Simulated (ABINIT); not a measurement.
# MoS2 (P6_3/mmc): G0W0 with and without spin-orbit coupling, part 2 of 2

Wanted: the effect of spin-orbit coupling on the quasiparticle gap of MoS2 (P6_3/mmc).

ABINIT 10.8.3; PBE and many-body steps on it, plane waves. Known limits of the many-body steps: not at the basis limit; screening head approximate; no spin-orbit coupling in some runs; coarse k mesh.

So far. Step 4 (Scalar-relativistic): The gap on the mesh goes from 1.05 eV to 1.74 eV, a correction of +0.68 eV. Step 5 (Empty states on the mesh, 3×3×1 mesh, 170 bands): On this mesh the gap is 1.045 eV.

The database entry behind the starting cell differs from later determinations by our own check (about 0.3 % long), so it need not match the best structure at ambient conditions.

**7. With spin-orbit coupling**

This step: G0W0 on PBE with spin-orbit coupling, plane waves, norm-conserving pseudopotentials.

The input, run.abi:

```
acell 3*1.0 Angstrom
rprim 
  3.169000000004 -0.000000000001 0.000000000000
  -1.584500000001 2.744434504597 0.000000000000
  0.000000000000 0.000000000000 12.324000000000
ntypat 2
znucl 42 16
natom 6
typat 1 1 2 2 2 2
xred 
  0.333333333333 0.666666666667 0.250000000000
  0.666666666667 0.333333333333 0.750000000000
  0.333333333333 0.666666666667 0.623000000000
  0.666666666667 0.333333333333 0.123000000000
  0.333333333333 0.666666666667 0.877000000000
  0.666666666667 0.333333333333 0.377000000000
pp_dirpath "pseudos"
pseudos "Mo.upf, S.upf"
ecut 36
nspinor 2
ngkpt 3 3 1
nshiftk 1
shiftk 0 0 0
kptopt 1
chksymbreak 0
istwfk *1
occopt 1
irdwfk 1
optdriver 4
nband 156
gwcalctyp 0
ecutsigx 36
symsigma 0
nkptgw 2
kptgw 
  0.0000000000 0.0000000000 0.0000000000
  0.3333333333 0.3333333333 0.0000000000
bdgw 
  49 56
  49 56
ecuteps 3.6
irdscr 1
ppmodel 1
indata_prefix "in"
outdata_prefix "out"
tmpdata_prefix "tmp"
```

Run with:

```
$ OMP_NUM_THREADS=1 mpirun -n 8 abinit run.abi > log
```

Numbers of over 12 decimals in the logs are rounded to 6 here.

The log of the run:

```text
.Version 10.8.3 of ABINIT. v10.8.2 released Aug 2026.

 Symmetries : space group P6_3/m m c (#194); Bravais hP (primitive hexag.)
[... echo of the input left out ...]
== DATASET  1 ==================================================================
-   mpi_nproc: 8, omp_nthreads: 1 (-1 if OMP is not activated)

--- !DatasetInfo
iteration_state: {dtset: 1, }
dimensions: {natom: 6, nkpt: 3, mband: 156, nsppol: 1, nspinor: 2, nspden: 1, mpw: 7476, }
cutoff_energies: {ecut:  36.0, pawecutdg:  -1.0, }
electrons: {nelect:   5.20000000E+01, charge:   0.00000000E+00, occopt:   1.00000000E+00, tsmear:   1.00000000E-02, }

 SIGMA: Calculation of the GW corrections

 Based on a program developped by R.W. Godby, V. Olevano, G. Onida, and L. Reining.
 Incorporated in ABINIT by V. Olevano, G.-M. Rignanese, and M. Torrent.
.Using double precision arithmetic ; gwpc =  8

[... cell and pseudopotentials left out ...]
--------------------------------------------------------------------------------

 ==== K-mesh for the wavefunctions ====
 Number of points in the irreducible wedge :     3
[... list of points left out ...]
 Together with 24 symmetry operations and time-reversal symmetry
 yields     9 points in the full Brillouin Zone.

 ==== Q-mesh for screening function ====
 Number of points in the irreducible wedge :     3
[... list of points left out ...]
 Together with 24 symmetry operations and time-reversal symmetry
 yields     9 points in the full Brillouin Zone.

 vcoul_init : cutoff-mode = AUXILIARY_FUNCTION
 q-points for optical limit:   1
     1)      0.000010    0.000020    0.000030
 setmesh: FFT mesh size selected  =    32x   32x  128
          total number of points  =       131072

 Number of electrons calculated from density =   52.0000; Expected =   52.0000
[...]
number of omega for Sigma on real axis              0
 max omega for Sigma on real axis  [eV]           0.00
 zcut for avoiding poles [eV]                     0.10

 EPSILON^-1 parameters (SCR file):
 dimension of the eps^-1 matrix on file            253
 dimension of the eps^-1 matrix used               253
 number of plane-waves for wavefunctions          7437
 number of bands                                   156
 number of q-points in IBZ                           3
 number of frequencies                               2
 number of real frequencies                          1
 number of imag frequencies                          1

 matrix elements of self-energy operator (all in [eV])

 Perturbative Calculation

--- !SelfEnergy_ee
iteration_state: {dtset: 1, }
kpoint     : [   0.000,    0.000,    0.000, ]
spin       : 1
KS_gap     :    2.053
QP_gap     :    2.548
Delta_QP_KS:    0.494
data: !SigmaeeData |
     Band     E0 <VxcDFT>   SigX SigC(E0)      Z dSigC/dE  Sig(E)    E-E0       E
       49   7.298 -15.384 -16.752   2.051   0.780  -0.282 -14.852   0.532   7.830
       50   7.298 -15.384 -16.752   2.051   0.780  -0.282 -14.852   0.532   7.830
       51   8.441 -16.361 -17.403   1.873   0.778  -0.286 -15.715   0.646   9.087
[...]
--- !SelfEnergy_ee
iteration_state: {dtset: 1, }
kpoint     : [   0.333,    0.333,    0.000, ]
spin       : 1
KS_gap     :    1.622
QP_gap     :    2.261
Delta_QP_KS:    0.639
data: !SigmaeeData |
     Band     E0 <VxcDFT>   SigX SigC(E0)      Z dSigC/dE  Sig(E)    E-E0       E
[...]
55   9.488 -17.580 -12.691  -3.172   0.775  -0.290 -16.249   1.332  10.819
       56   9.488 -17.580 -12.691  -3.172   0.775  -0.290 -16.249   1.332  10.819

== END DATASET(S) ==============================================================
================================================================================

 -outvars: echo values of variables after computation  --------
           etotal      0.0000000000E+00
            nband         156
             nkpt           3
          spgroup         194
 [... the other variables as echoed above ...]

 Calculation completed.
```

Run time: 67 s. Hardware: 8 MPI ranks of Arm Neoverse N1, shared host; peak memory 2.5 GiB; 8.9 min of CPU time.

This step gave:

| Item | Value |
| --- | --- |
| G0W0 gap on the points computed | 1.732 eV |
| starting gap on the mesh | 1.045 eV |
| k of the valence top | 0, 0, 0 |
| k of the conduction bottom | 0.3333, 0.3333, 0 |
| Z at the valence top | 0.778 |
| Z at the conduction bottom | 0.775 |
| least direct G0W0 gap on the computed points | 2.260 eV |

Against G0W0 in ABINIT (3×3×1 mesh, 78 bands, screening to 98 eV, Godby-Needs plasmon pole), the gap moves by −0.003 eV.

**8. The runs together**

Times are wall times on 8 MPI ranks of Arm Neoverse N1, shared host, good to a factor of about two. A run's time includes the screening step that it read.

| run | mesh | bands | screening cutoff (eV) | DFT gap (eV) | gap on the mesh (eV) | direct (eV) | ε∞ used | time |
| --- | --- | --- | --- | --- | --- | --- | --- | --- |
| scalar-relativistic | 3×3×1 | 78 | 98 | 1.052 | 1.735 | 2.286 | 19.31 | 20 s |
| with spin-orbit coupling | 3×3×1 | 156 | 98 | 1.045 | 1.732 | 2.260 | 19.44 | 2.1 min |

**9. Results**

| Item | Value |
| --- | --- |
| scalar-relativistic | 1.735 eV |
| with spin-orbit coupling | 1.732 eV |
| known limits | not at the basis limit; screening head approximate; no spin-orbit coupling in some runs; coarse k mesh |

In words: With spin-orbit coupling: −0.003 eV against scalar-relativistic, −0.007 eV of it in the start. Bands and cutoff are finite, so the gap is not at the basis limit. The miss can reach some tenths of an eV and take either sign; the mesh is an error of its own. In the G0W0 runs levels were corrected at 2 k points alone, so a gap called «on the mesh» is the least over those, and an edge elsewhere would be missed. The 3×3×1 mesh is coarse for this cell, which bears on the long-range parts of exchange and screening. The long-wavelength limit of the screening leaves out the non-local commutator, which shifts ε∞.

[Paths, hosts, dates, memory and timing lines, banners, echoed tables and standing remarks are left out of the program output.]

[Logs are printed without paths, hosts, clocks, repeated set-up lines and the standing remarks that a program may print on its own settings, such as how far it seeks lower states.]

[Runs of the session that timed out or met a known fault of the program may be left out.]

[Hosts, paths, dates, database ids (printed as entryN), source tags and the programs' standing remarks are cut or masked in the printed files.]

[G0W0 gaps are taken among the corrected bands and points alone; a level outside them can change the order at an edge.]

[Where the unnamed code stands beside ABINIT at settings called matched, ABINIT's density can come from a denser mesh and the files from another edition; pairs whose starting gaps differed by over 0.03 eV were left out, so agreement reads better than it is.]
